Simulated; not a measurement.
# MgH2 (Pbcn): H_i (6-fold void), q = −1, part 2 of 2

Wanted: the geometry of H_i (6-fold void) at charge −1 in MgH2 (Pbcn), and the states that it brings. We take a cell of 96 host atoms with 1 H put in.

Plane-wave PAW DFT, PBEsol; relaxation and single points of a defect supercell at fixed charge in a uniform background.

So far: Starting point; Relaxation, PBEsol.

## Step 3: Levels and charges at this geometry

Level of this step: plane-wave PAW DFT, PBEsol; single point of a charged defect supercell on the structure relaxed with PBEsol.

The relaxed structure is kept and the sampling changed to a 2×2×2 shifted mesh. This run also reports how far each state near the gap is spread.

The sampling is now a 2×2×2 shifted mesh.

Contents of qm1.point/input.yaml:

```yaml
crystal:
  checkpoint: "../qm1.relax.run"
  host: checkpoint
total_charge: -1
basis:
  ecutwfc: 420
  xc_grid: 2
hamiltonian:
  xc: pbesol
kpoints:
  mp_grid: { grid: [2, 2, 2], shift: [0.5, 0.5, 0.5] }
scf:
  occupations: { method: fermi_dirac, width: 0.01 }
  max_iter: 100
output:
  forces: true
  eigenvalues: true
  charged_corrections:
    epsilon: [4.23, 4.33, 4.34]
    static_epsilon: [11.82, 11.4, 11.83]
    defect_position: [0.0, 0.43716, 0.375]
  eigenstates: { localisation: true }
  populations: true
  band_densities: [{ bands: [v1, v1] }, { bands: [c1, c1] }]
  write_density: true
  write_potential: true
  volumetric_format: npy
  elf: true
checkpoint:
  read: "../qm1.relax.run"
  write: "../qm1.point.run"
  compress: false
  write_wavefunctions: false
  write_every: 100000
```

Run with:

```
dft run input.yaml --threads 4 --pin off --max-ram 7536MiB --backend cpu --events-out ev --progress --plain --runs-dir out
```

Numbers of over 12 decimals in the logs are rounded to 6 here.

Output:

```text
[...]
crystal.checkpoint: the structure is that of <dir>, a `relax` run, at its step 15: its result, under pbesol at a charge of -1 e; 97 atoms read, 0 with a starting moment; crystal.structure_sha256 for this input is
[...]
Crystal: 97 atoms, lattice volume = 945.341 Å³
Basis set: ecut = 420 eV, 18469 PW (Γ), exchange–correlation on 120×150×144 points (8 copies of the dense FFT grid, shifted against one another)
Bands: 290, of which v1, the nominal top of the filled ones, is band 193 counted from 1 (192 counted from 0)
Symmetry: 1 space group operations
[...]
k-points: 4 of 8 (time reversal used)
[...]
SCF iter   4: F=-62214.674417 eV  HF=-62214.674417 eV  |F-HF|=4.08e-9  |Δ(HF+E_count)|=   2.79e-7  Δρ=1.31e-6  dr2=1.56e-8  ethr=2.59e-11  ⟨swp⟩=16.0  Hψ=8086  notcnv=0
SCF 1 converged in 4 iterations: F = -62214.674417 eV  dr2 = 1.56e-8
[...]
SCF converged after 4 iterations
Free energy (F): -62214.674417 eV
[...]
Internal energy: -62214.674417 eV  (E = F + TS)
E sigma→0 (E₀):  -62214.674417 eV
Fermi energy:    4.670404 eV
[...]
--- Forces (eV/Å), atoms counted from 1 ---
  atom   1  Mg     0.00581283    -0.00988658    -0.01612498
  atom   2  Mg     0.00409608     0.00214627     0.00407413
  [... 3 atoms left out ...]
  atom   6  H     -0.00355792     0.00056267     0.00039308
  [... 7 atoms left out ...]
  atom  14  Mg     0.00578325     0.00659838     0.00070397
  [... 13 atoms left out ...]
  atom  28  Mg     0.01430746    -0.01044600    -0.00024187
  [... 7 atoms left out ...]
  atom  36  H      0.00519422    -0.00613339    -0.00885568
  [... 12 atoms left out ...]
  atom  49  Mg    -0.00879233    -0.00138425    -0.00540960
  [... 3 atoms left out ...]
  atom  53  H     -0.00464728     0.00484517    -0.00216471
  [... 1 atom left out ...]
  atom  55  H      0.00417030     0.00802593    -0.00307029
  [... 25 atoms left out ...]
  atom  81  H      0.00339887    -0.01183367    -0.00948890
  [... 15 atoms left out ...]
  atom  97  H     -0.00113849     0.00181240    -0.00128136
  max |Σ_I F_I| component: 1.77e-5 eV/Å
[...]
F Makov-Payne    = n/a  (the rows are of the electrons' constant alone; dft place-levels tells what screens the charge)
[...]
--- Band table (eV) ---
[...]
[... further k-points left out ...]
--- Löwdin populations: 97 sites ---
  site symbol       q [e]
     0     Mg      8.5685
     1     Mg      8.5751
  [... 3 atoms left out ...]
     5      H      1.6692
  [... 7 atoms left out ...]
    13     Mg      8.5719
  [... 13 atoms left out ...]
    27     Mg      8.5606
  [... 7 atoms left out ...]
    35      H      1.6698
  [... 12 atoms left out ...]
    48     Mg      8.5783
  [... 3 atoms left out ...]
    52      H      1.6719
  [... 1 atom left out ...]
    54      H      1.6652
  [... 25 atoms left out ...]
    80      H      1.6708
  [... 15 atoms left out ...]
    96      H      1.6699
  spilling = 0.007776 (of n_electrons = 386.000000)
--- Band densities, each state counted as filled ---
  window                                       electrons  max residual (eV)  cut levels
  bands: [v1, v1]                               2.000000             3.4e-9           0
  bands: [c1, c1]                               2.000000             2.2e-4           0
```

The job ended after 79 s (4 threads of Arm Neoverse V1, shared host; peak memory 4.7 GiB; 5 min of CPU time).

Under PBEsol at a 2×2×2 shifted mesh the largest force component on this structure is 0.02 eV/Å.

States next to the filling edge at the first k-point, on the run's own zero (eigenstates.tsv). The participation number counts the atoms that a state is spread over, of 97; bands count from 0.

| spin | band | energy (eV) | occupation | participation | largest share on | share |
| --- | --- | --- | --- | --- | --- | --- |
| both | 187 | 1.972 | 2.00 | 40.9 | H36 | 0.07 |
| both | 188 | 2.021 | 2.00 | 48.5 | H71 | 0.05 |
| both | 189 | 2.063 | 2.00 | 49.2 | H18 | 0.05 |
| both | 190 | 2.125 | 2.00 | 46.7 | H7 | 0.06 |
| both | 191 | 2.182 | 2.00 | 34.9 | H17 | 0.09 |
| both | 192 | 3.218 | 2.00 | 8.9 | H20 | 0.25 |
| both | 193 | 6.120 | 0.00 | 93.6 | H48 | 0.01 |
| both | 194 | 6.325 | 0.00 | 91.0 | H23 | 0.02 |
| both | 195 | 6.493 | 0.00 | 90.0 | Mg1 | 0.02 |
| both | 196 | 6.632 | 0.00 | 86.8 | H32 | 0.02 |
| both | 197 | 6.682 | 0.00 | 85.1 | H22 | 0.02 |

Under PBEsol at the first k-point of a 2×2×2 shifted mesh, the highest filled state is spread over 9 of 97 atoms, and the lowest empty one, 2.90 eV above it, is spread over 94 of 97 atoms.

Löwdin populations of the atoms near the centre, and their excess over far atoms of the same element, which can also hold differences between inequivalent host sites (the log counts sites from 0):

| atom | distance from the centre (Å) | electrons | excess |
| --- | --- | --- | --- |
| H97 | 1.44 | 1.670 | -0.001 |
| H36 | 1.96 | 1.670 | -0.001 |
| H6 | 1.97 | 1.669 | -0.001 |
| H55 | 1.98 | 1.665 | -0.005 |
| H53 | 2.03 | 1.672 | 0.001 |
| H81 | 2.14 | 1.671 | 0.000 |
| Mg1 | 2.15 | 8.569 | -0.008 |
| Mg49 | 2.30 | 8.578 | 0.002 |

Smooth density of the highest filled band in the ac plane at fractional y = 0.437, through the centre, with atoms of Mg and H within 0.45 Å of it.

Ten steps, logarithmic in the rise over the least value, from '0' (0.00 Å⁻³) to '9' (0.17 Å⁻³), each cell a mean:
```
0122211110000000000000000
0011100000000000000000000
0011100012321000000000000
0000001145553200000000000
0000000357775310000001100
0000121257886410000012210
0012454236876410000024421
0014677642554310000024421
1114799863122211100012211
4423699974101123310000113
6763478764100235420000024
7886235542000134420000025
7887412210000012210110025
5776410000000000000010013
3454300011110000000000002
1111000011110000000000000
0000010112110000000000000
0011111123210000000001100
0011111134210000000013200
0001100012100000000012200
0000000000000000000001100
0001000000000001100000000
0123210011000002210000000
0134311111100001210000000
```
Columns run along a (9.0 Å), rows up along c (9.8 Å). Atoms in or near the plane, at fractional coordinates: Mg at (0.24, 0.38), H at (0.36, 0.21), H at (0.13, 0.03), Mg at (0.26, 0.87), Mg at (0.74, 0.38), H at (0.86, 0.21), H at (0.63, 0.03), Mg at (0.75, 0.87), H at (0.87, 0.70), H at (0.62, 0.54).

Smooth density of the lowest empty band in the ac plane at fractional y = 0.437, through the centre, with atoms of Mg and H within 0.45 Å of it.

Ten steps, logarithmic in the rise over the least value, from '0' (0.26 × 1e-3 Å⁻³) to '9' (6.21 × 1e-3 Å⁻³), each cell a mean:
```
0356776653234577887665310
5677875443345678886555544
6677767656655678877767877
6556666667655566766789987
5335777776531024566799987
5567888764444455677888875
7889987622677777777777656
8999986226889998887655578
9999874368999998877667889
9998634689999887666778999
8875036889888755556788888
6643578888766567777777776
2356778876435678987765432
4677766666446789986556544
6677677677666789877778776
6666556777666677766689887
5323456777643334456789876
4334566665311234566788765
6677665556555677777666655
8888765567778888887666777
9998766678888899887778888
8888756778888888777889999
7776555678887766556788888
4335566666665556666777766
```
Columns run along a (9.0 Å), rows up along c (9.8 Å). Atoms in or near the plane, at fractional coordinates: Mg at (0.24, 0.38), H at (0.36, 0.21), H at (0.13, 0.03), Mg at (0.26, 0.87), Mg at (0.74, 0.38), H at (0.86, 0.21), H at (0.63, 0.03), Mg at (0.75, 0.87), H at (0.87, 0.70), H at (0.62, 0.54).

Electrostatic potential energy in the ac plane at fractional y = 0.437, through the centre, with atoms of Mg and H within 0.45 Å of it. With pseudopotentials it is smooth inside the atoms' cores, unlike the true potential.

Values in eV, 13 rows by 16 columns, each cell a mean:
```
  8   6   2  -6 -11   0   6   7   7   6   2  -6  -8   1   6   7
  8   6  -1 -31 -41 -14   4   7   8   6  -2 -34 -40 -11   4   7
  7   6   3  -9 -15  -2   3   6   8   7   2 -11 -15  -2   5   7
  5   5   6   5   5   5   2   3   5   6   6   5   4  -9 -13   5
 -1   2   5   4   4   6   3   0   1   5   6   7   6   3   1   2
  1   3   6   5   4   6   4   1   2  -5 -12   5   6   6   6   3
  5   3   4   0   0   4   6   6   6   2  -4   1   1   4   7   7
  7   5  -4 -31 -32  -4   5   7   7   6  -2 -28 -30  -6   5   8
  8   6  -3 -26 -26  -3   6   8   8   6  -2 -26 -28  -5   5   7
  7   7   5   3   2  -5  -1   7   7   7   5   2   2  -4  -1   7
  3   5   6   6   6  -9  -6   3   3   5   6   6   6  -9  -8   4
  1   3   3   6   6   6   5   2   2   3   3   6   6   6   5   2
  5  -3 -22   3   5   6   6   5   5  -3 -23   4   5   6   6   5
```
Columns run along a (9.0 Å; values clipped at the 3rd and 97th percentile), rows up along c (9.8 Å). Atoms in or near the plane, at fractional coordinates: Mg at (0.24, 0.38), H at (0.36, 0.21), H at (0.13, 0.03), Mg at (0.26, 0.87), Mg at (0.74, 0.38), H at (0.86, 0.21), H at (0.63, 0.03), Mg at (0.75, 0.87), H at (0.87, 0.70), H at (0.62, 0.54).

## Step 4: Results

```json
{
  "charge": "−1",
  "total moment": "none, the run has no spin polarisation",
  "energy gained in the first finished relaxation of this state as set up": "1.87 eV, from the start as set up",
  "largest displacement from the places given at the start": "1.44 Å",
  "neighbours of H97": "Mg 1.99, Mg 2.01, H 2.18, Mg 2.20, Mg 2.22, H 2.30, H 2.35 Å",
  "highest filled state at the first k-point": "spread over 9 of 97 atoms",
  "lowest empty state at the first k-point": "2.90 eV above it, spread over 94 of 97 atoms"
}
```

What this shows: At charge −1 the cell relaxes by 1.87 eV from its start (a figure that depends in part on that start) in its first finished relaxation; after the last one (PBEsol) atoms stand up to 1.44 Å from the places given at the start; at the first k-point the highest filled state is spread over 9 of 97 atoms and the lowest empty one lies 2.90 eV above it. The energy fell by 1.874 eV from the randomly displaced start; against the sites as typed, H97 ends farthest off, by 1.44 Å, once the mean shift is taken out. H97 ends 1.44 Å from where it was put, so the defect's name tells the start alone. Limits: the images are only 9.0 Å apart; PBEsol makes the gap too small and tends to spread out bound carriers.

[Logs are printed without paths, hosts, clocks, repeated set-up lines and the standing remarks that a program may print on its own settings, such as how far it seeks lower states.]

[Hosts, paths, dates, database ids (printed as entryN), source tags and the programs' standing remarks are cut or masked in the printed files.]

[A defect's name tells the site on which it was built; relaxed atoms can leave that site.]

[For some hosts the program warned that the k-mesh of the response run may be too coarse for force constants and the static dielectric constant; such warnings are not shown here.]
